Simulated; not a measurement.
**Optical response of CuI (Marshite)**

What colour and refractive index does CuI (Marshite) have at this level of theory? The cell comes from an older database entry, whose edges can differ from later determinations, mostly by under a per cent.

Program: an electronic-structure code. Level of theory: DFT, PBE, plane-wave PAW, default files, scalar-relativistic, independent-particle optical response without local fields. Results are calculated unless marked as measured.

Report form: the programs' logs are mostly left out.

The database entry behind the starting cell differs from later determinations by our own check (about 0.15 % long (mineral sample)), so it need not match the best structure at ambient conditions.

## (1) The structure

Symmetry: F-43m, No. 216, cubic system. The conventional cell has a = 6.063 Å, b = 6.063 Å, c = 6.063 Å, α = 90.00°, β = 90.00°, γ = 90.00°. Nearest to I lie 4 Cu at 2.63 Å. Cu has 4 I at 2.63 Å nearest. Farther neighbours and most contacts between anions are not listed.

## (2) Ground state and bands

The self-consistent density comes first; it also tells whether there is a gap, which decides the occupations and the need for a Drude term.

This step: DFT, PBE, plane-wave PAW, default files, scalar-relativistic, ground state.

Input file input.yaml:

```yaml
crystal:
  lattice:
    - [0.0, 3.0315, 3.0315]
    - [3.0315, 0.0, 3.0315]
    - [3.0315, 3.0315, 0.0]
  atoms:
    - { symbol: I, position: [0.0, 0.0, 0.0] }
    - { symbol: Cu, position: [0.75, 0.75, 0.75] }
kpoints:
  mp_grid: { grid: [6, 6, 6] }
  band_path:
    path:
      - [[0.0, 0.0, 0.0], [0.5, 0.0, 0.5], [0.5, 0.25, 0.75], [0.375, 0.375, 0.75], [0.0, 0.0, 0.0], [0.5, 0.5, 0.5], [0.625, 0.25, 0.625], [0.5, 0.25, 0.75], [0.5, 0.5, 0.5], [0.375, 0.375, 0.75]]
      - [[0.625, 0.25, 0.625], [0.5, 0.0, 0.5]]
    npoints: 6
scf:
  occupations: { method: fermi_dirac, width: 0.05 }
  n_extra_bands: 6
hamiltonian:
  xc: pbe
  pseudopotentials: { kind: paw }
output:
  forces: true
  stress: true
  populations: true
  write_bands: true
  write_density: true
  write_potential: true
  elf: true
  volumetric_format: npy
```

The run is started by

```console
dft run input.yaml --threads 4 --pin off --max-ram 8192MiB --backend cpu --events-out ev --progress --plain --runs-dir out
```

Elapsed: 0.6 s, on 4 threads of AMD EPYC 9R45, shared host; peak memory 0.4 GiB; 1.8 s of CPU time.

Numbers from this step:

| Property | Result |
| --- | --- |
| free energy | -14138.3636 eV |
| Fermi energy | 8.748 eV |
| gap by band count | 1.121 eV |
| electrons | 36 |
| symmetry operations | 24 |
| pressure | 0.3333 GPa |
| volume | 55.72 Å³ |
| gap on the path | 1.121 eV |
| least direct gap on the path | 1.121 eV |

There is a gap, 1.12 eV on the path, so no carriers' term is needed. The cell is left with a pressure of 0.3 GPa, as it stands unrelaxed at this level.

Electronic bands along the path, in eV, zero at the Fermi level; v1 is the highest filled band, c1 the lowest empty one:

| point | v4 | v3 | v2 | v1 | c1 | c2 | c3 | c4 |
| --- | --- | --- | --- | --- | --- | --- | --- | --- |
| Γ | -2.44 | -0.59 | -0.59 | -0.59 | 0.53 | 4.28 | 4.28 | 4.28 |
| halfway | -2.40 | -1.68 | -1.47 | -1.47 | 2.61 | 2.80 | 6.20 | 6.20 |
| X | -2.38 | -2.35 | -2.09 | -2.09 | 2.12 | 2.31 | 8.58 | 9.16 |
| halfway | -2.46 | -2.36 | -2.14 | -1.94 | 2.80 | 2.91 | 7.20 | 7.32 |
| W | -2.49 | -2.36 | -2.19 | -1.85 | 3.89 | 4.06 | 5.42 | 5.79 |
| halfway | -2.43 | -2.33 | -2.16 | -1.84 | 3.06 | 4.05 | 6.10 | 6.46 |
| K | -2.41 | -2.30 | -2.10 | -1.83 | 2.50 | 4.03 | 6.95 | 7.27 |
| halfway | -2.42 | -1.93 | -1.66 | -0.98 | 2.50 | 4.40 | 4.98 | 5.05 |
| Γ | -2.44 | -0.59 | -0.59 | -0.59 | 0.53 | 4.28 | 4.28 | 4.28 |
| halfway | -2.45 | -1.86 | -0.96 | -0.96 | 1.66 | 4.84 | 4.84 | 4.88 |
| L | -2.41 | -2.37 | -1.30 | -1.30 | 1.55 | 4.83 | 4.83 | 6.79 |
| halfway | -2.42 | -2.32 | -1.80 | -1.52 | 2.54 | 4.29 | 5.67 | 6.54 |
| U | -2.41 | -2.30 | -2.10 | -1.83 | 2.50 | 4.03 | 6.95 | 7.27 |
| halfway | -2.43 | -2.33 | -2.16 | -1.84 | 3.06 | 4.05 | 6.10 | 6.46 |
| W | -2.49 | -2.36 | -2.19 | -1.85 | 3.89 | 4.06 | 5.42 | 5.79 |
| halfway | -2.43 | -2.31 | -1.89 | -1.59 | 2.89 | 4.08 | 5.63 | 6.83 |
| L | -2.41 | -2.37 | -1.30 | -1.30 | 1.55 | 4.83 | 4.83 | 6.79 |
| halfway | -2.42 | -2.32 | -1.80 | -1.52 | 2.54 | 4.29 | 5.67 | 6.54 |
| K | -2.41 | -2.30 | -2.10 | -1.83 | 2.50 | 4.03 | 6.95 | 7.27 |
| jump to U | -2.41 | -2.30 | -2.10 | -1.83 | 2.50 | 4.03 | 6.95 | 7.27 |
| halfway | -2.39 | -2.37 | -2.07 | -2.02 | 2.28 | 2.79 | 7.82 | 8.40 |
| X | -2.38 | -2.35 | -2.09 | -2.09 | 2.12 | 2.31 | 8.58 | 9.16 |

Valence density in the ac plane of a cell with a along [110], b along [-110] and c along [001] of the cube at fractional y = 0.000, with atoms of I and Cu within 0.2 Å of it. It is the smooth field of the valence electrons, not physical close to the nuclei.

Values in e/Å³, 9 rows by 16 columns, each cell a mean:
```
 8  1  0  0  0  0  1  6  8  1  0  0  0  0  1  6
 1  0  0  0  0  0  0  0  1  0  0  0  0  0  0  0
 0  0  0  0  0  0  0  0  0  0  0  0  0  0  0  0
 0  0  0  0  0  0  0  0  0  0  0  0  0  0  0  0
 0  0  0  0  0  0  0  0  0  0  0  0  0  0  0  0
 0  0  0  1  2  0  0  0  0  0  0  1  2  0  0  0
 0  0  1 20 34  2  0  0  0  0  1 20 34  2  0  0
 1  1  0  4  6  1  0  1  1  1  0  4  6  1  0  1
11  2  0  0  0  0  1  8 11  2  0  0  0  0  1  8
```

ELF in the ac plane of a cell with a along [110], b along [-110] and c along [001] of the cube at fractional y = 0.000, with atoms of I and Cu within 0.2 Å of it. It is the smooth field of the valence electrons, not physical close to the nuclei.

Ten even steps from '0' (0.01) to '9' (0.78), each cell a mean:
```
347851137863347851137863
678841026876678841026876
888620014788888620014788
775200001367775200001367
321000000023321000000023
000000000000000000000000
000000000000000000000000
000001110000000001110000
000111111000000111111000
001122221100001122221100
111224432111111224432111
542138952234542138952234
885226842378885226842378
788422322687788422322687
468731125875468731125875
447852137863447852137863
```

## (3) Spectrum

The spectrum is a sum over vertical transitions between filled and empty bands at the fixed density, so many empty bands are needed.

This step: DFT, PBE, plane-wave PAW, default files, scalar-relativistic, independent-particle optical response without local fields.

input.yaml, the sections that differ from step 2:

```yaml
kpoints:
  mp_grid: { grid: [6, 6, 6] }
scf:
  occupations: { method: fixed }
output:
  optics:
    e_range: [0, 22]
    de: 0.05
    sigma: 0.2
    nscf_kmesh: { grid: [10, 10, 10] }
    bands: { spectra_wanted_up_to: 22 }
# crystal, hamiltonian: as in step 2
```

Run time: 6 s. Hardware: 4 threads; peak memory 0.9 GiB.

Numbers from this step:

```
electronic dielectric constant ε∞, mean over x, y and z (by symmetry where fewer were run)                                                          : 6.802
absorption onset, first axis (α over 10⁴ cm⁻¹, or the direct gap if that lies higher)                                                               : 1.204 eV
main peak of Im epsilon, first axis                                                                                                                 : 6.888 eV
photocurrent from vertical transitions in a film 500 nm thick on a perfect mirror (two passes), AM1.5G, no front reflection, all carriers collected : 39.23 mA/cm²
least direct gap on the mesh                                                                                                                        : 1.121 eV
bands summed                                                                                                                                        : 50
spectra valid up to                                                                                                                                 : 31.80 eV
program's estimate of the k-sum error in Im epsilon                                                                                                 : 0.05 %
electrons in the f-sum                                                                                                                              : 19.96
```

The Im ε, any direction has structure finer than the step of the table below, so its rows give means over 0.5 eV, whole bins alone (the curve runs from 0 to 22 eV). Peaks (eV: height): 4.35: 9.68, 6.00: 9.72, 6.90: 11.9.

Im ε, any direction against photon energy; means over each step:

| photon energy (eV) | Im ε, any direction |
| --- | --- |
| 0.5 | 1.5e-4 |
| 1.0 | 0.164 |
| 1.5 | 0.861 |
| 2.0 | 1.20 |
| 2.5 | 2.06 |
| 3.0 | 4.03 |
| 3.5 | 3.40 |
| 4.0 | 4.93 |
| 4.5 | 8.35 |
| 5.0 | 5.14 |
| 5.5 | 5.42 |
| 6.0 | 9.06 |
| 6.5 | 8.51 |
| 7.0 | 10.4 |
| 7.5 | 5.31 |
| 8.0 | 3.38 |
| 8.5 | 3.80 |
| 9.0 | 4.09 |
| 9.5 | 3.69 |
| 10.0 | 2.35 |
| 10.5 | 1.57 |
| 11.0 | 1.30 |
| 11.5 | 1.18 |
| 12.0 | 1.20 |
| 12.5 | 1.12 |
| 13.0 | 1.03 |
| 13.5 | 0.891 |
| 14.0 | 0.875 |
| 14.5 | 0.866 |
| 15.0 | 0.793 |
| 15.5 | 0.687 |
| 16.0 | 0.640 |
| 16.5 | 0.633 |
| 17.0 | 0.605 |
| 17.5 | 0.624 |
| 18.0 | 0.504 |
| 18.5 | 0.470 |
| 19.0 | 0.427 |
| 19.5 | 0.401 |
| 20.0 | 0.351 |
| 20.5 | 0.305 |
| 21.0 | 0.287 |
| 21.5 | 0.279 |

The Re ε, any direction by photon energy:

photon energy (eV), Re ε, any direction and a bar from the least value:
```
        0        6.8 #######################
        1        7.4 ########################
        2        7.8 #########################
        3        7.7 #########################
        4        9.6 ##############################
        5        3.9 ###############
        6        4.2 ################
        7       -2.0 
        8       -1.5 ##
        9       -0.9 ###
       10       -2.1 
       11       -0.9 ###
       12       -0.4 ####
       13       -0.4 ####
       14       -0.1 #####
       15        0.0 #####
       16        0.1 ######
       17        0.2 ######
       18        0.2 ######
       19        0.3 ######
       20        0.3 ######
       21        0.4 ######
       22        0.5 #######
```

Loss function −Im 1/ε at q → 0, any direction against energy loss; read off at these points:

| energy loss (eV) | loss function −Im 1/ε at q → 0, any direction |
| --- | --- |
| 0.0 | 0 |
| 1.0 | 0.00170 |
| 2.0 | 0.0189 |
| 3.0 | 0.0553 |
| 4.0 | 0.0385 |
| 5.0 | 0.124 |
| 6.0 | 0.0866 |
| 7.0 | 0.0866 |
| 8.0 | 0.257 |
| 9.0 | 0.230 |
| 10.0 | 0.241 |
| 11.0 | 0.503 |
| 12.0 | 0.733 |
| 13.0 | 0.877 |
| 14.0 | 1.13 |
| 15.0 | 1.28 |
| 16.0 | 1.50 |
| 16.8 | 1.52 |
| 17.0 | 1.44 |
| 17.8 | 1.71 |
| 18.0 | 1.69 |
| 19.0 | 1.59 |
| 20.0 | 1.48 |
| 21.0 | 1.08 |
| 22.0 | 0.906 |

The refractive index n and extinction k by photon energy:

| photon energy (eV) | n | k |
| --- | --- | --- |
| 0 | 2.61 | 0 |
| 1 | 2.72 | 0.0172 |
| 2 | 2.81 | 0.211 |
| 3 | 2.88 | 0.750 |
| 4 | 3.17 | 0.673 |
| 5 | 2.26 | 1.12 |
| 6 | 2.72 | 1.79 |
| 7 | 2.16 | 2.59 |
| 8 | 1.02 | 1.58 |
| 9 | 1.29 | 1.61 |
| 10 | 0.720 | 1.61 |
| 11 | 0.578 | 1.13 |
| 12 | 0.655 | 0.926 |
| 13 | 0.602 | 0.846 |
| 14 | 0.635 | 0.691 |
| 15 | 0.614 | 0.636 |
| 16 | 0.629 | 0.508 |
| 17 | 0.666 | 0.446 |
| 18 | 0.615 | 0.404 |
| 19 | 0.636 | 0.332 |
| 20 | 0.642 | 0.275 |
| 21 | 0.687 | 0.209 |
| 22 | 0.716 | 0.190 |

The reflectivity at normal incidence, any direction has structure finer than the step of the table below, so its rows give means over 1 eV, whole bins alone (the curve runs from 0 to 22 eV). Peaks (eV: height): 4.3: 35.6, 7.2: 51.6, 10.1: 48.1.

Table of reflectivity at normal incidence, any direction by photon energy; means over each step:

photon energy (eV), reflectivity at normal incidence, any direction (%) and a bar from the least value:
```
        1       21.3 ############
        2       23.0 #############
        3       25.4 ###############
        4       29.4 ##################
        5       25.8 ###############
        6       32.9 ####################
        7       45.2 #############################
        8       38.1 ########################
        9       34.2 #####################
       10       46.5 ##############################
       11       39.3 #########################
       12       27.8 #################
       13       24.8 ##############
       14       19.1 ##########
       15       17.9 #########
       16       13.9 #######
       17       11.3 #####
       18       11.5 #####
       19        8.8 ###
       20        7.2 ##
       21        4.8
```

At chosen wavelengths:

| wavelength (nm) | n | k | R (%) | 1/α |
| --- | --- | --- | --- | --- |
| 800 | 2.77 | 0.168 | 22.1 | 379 nm |
| 633 | 2.80 | 0.207 | 22.6 | 243 nm |
| 532 | 2.89 | 0.263 | 24.0 | 161 nm |
| 450 | 3.05 | 0.545 | 26.9 | 66 nm |
| 365 | 2.71 | 0.645 | 23.6 | 45 nm |
| 248 | 2.26 | 1.118 | 23.9 | 18 nm |
| 193 | 2.40 | 1.583 | 31.7 | 9.7 nm |

Rows near the edge hang on the gap, which this functional as a rule makes too small, and phonon-assisted absorption is left out.

In reflection the computed colour is grey: x = 0.301, y = 0.316, luminous reflectivity 24 %.

The f-sum over the summed bands holds 20.0 of the cell's 36 electrons outside the frozen cores, 20 of which lie in bands more than 12 eV below the Fermi level, whose transitions come at higher energies. Up to 22 eV the strength has a mean oscillator energy of 6.6 eV, close to the main peak.

## (4) Static response with local fields

A static field by perturbation theory: the induced potential is included, and the Born charges come with it.

This step: DFT, PBE, plane-wave PAW, default files, scalar-relativistic, static field response by perturbation theory with local fields.

input.yaml, the sections that differ from step 3:

```yaml
dielectric: {}
# crystal, kpoints, scf, hamiltonian: as in step 3
# output: removed
```

The job ended after 5.9 s (4 threads; peak memory 0.57 GiB).

Read-outs, printed or worked out from the files:

```
electronic dielectric constant ε∞, mean over x, y and z (by symmetry where fewer were run) : 6.383
```

ε∞ with local fields:

```
6.38 0.00 0.00
0.00 6.38 0.00
0.00 0.00 6.38
```

Diagonal elements. Born, by row:

| atom | Z*xx (e) | Z*yy (e) | Z*zz (e) |
| --- | --- | --- | --- |
| I1 | -1.1 | -1.1 | -1.1 |
| Cu2 | 1.1 | 1.1 | 1.1 |

Mean Born charges are I -1.10 and Cu +1.10, against formal valences of -1 and +1. The largest lies a little above its ionic value.

## (5) Results

| Property | Result |
| --- | --- |
| gap on the path | 1.12 eV |
| least direct gap on the path | 1.12 eV |
| electronic dielectric constant ε∞, mean over x, y and z (by symmetry where fewer were run) (independent particles) | 6.80 |
| absorption onset, first axis (α over 10⁴ cm⁻¹, or the direct gap if that lies higher) | 1.20 eV |
| main peak of Im epsilon, first axis | 6.89 eV |
| photocurrent from vertical transitions in a film 500 nm thick on a perfect mirror (two passes), AM1.5G, no front reflection, all carriers collected | 39.2 mA/cm² |
| electronic dielectric constant ε∞, mean over x, y and z (by symmetry where fewer were run) (static response with local fields) | 6.38 |

In words: At this level (PBE, independent particles) CuI has ε∞ = 6.80 (6.38 with local fields) and n = 2.67 at 1550 nm; absorption sets in near 1.2 eV, and Im ε peaks at 6.9 eV. The gap on the path is direct, 1.12 eV. The absorption coefficient passes 10⁴ cm⁻¹ at 1.20 eV, in the infrared, so it absorbs across the visible. Distinct maxima of Im ε, read by a parabola through the highest points, lie at 3.00 eV (4.3), 4.37 eV (9.7), 5.99 eV (9.7) and 6.89 eV (12). The f-sum over the summed bands holds 20.0 of the cell's 36 electrons outside the frozen cores, 20 of which lie in bands more than 12 eV below the Fermi level, whose transitions come at higher energies. Up to 22 eV the strength has a mean oscillator energy of 6.6 eV, close to the main peak. In reflection the computed colour is grey: x = 0.301, y = 0.316, luminous reflectivity 24 %. With local fields and the functional's kernel the static response is 6.38 against 6.80 for independent particles (-6 %). In the base spectrum excitons and phonon-assisted transitions are missing, and so are local fields; PBE gaps are as a rule too small, which pulls the onset down and ε∞ up. In the base run ε includes the program's bounded estimate of what the bands above those summed add. Spin-orbit coupling is left out although heavy atoms are present.

[Logs are printed without paths, hosts, clocks, repeated set-up lines and the standing remarks that a program may print on its own settings, such as how far it seeks lower states.]

[Hosts, paths, dates, database ids (printed as entryN), source tags and the programs' standing remarks are cut or masked in the printed files.]
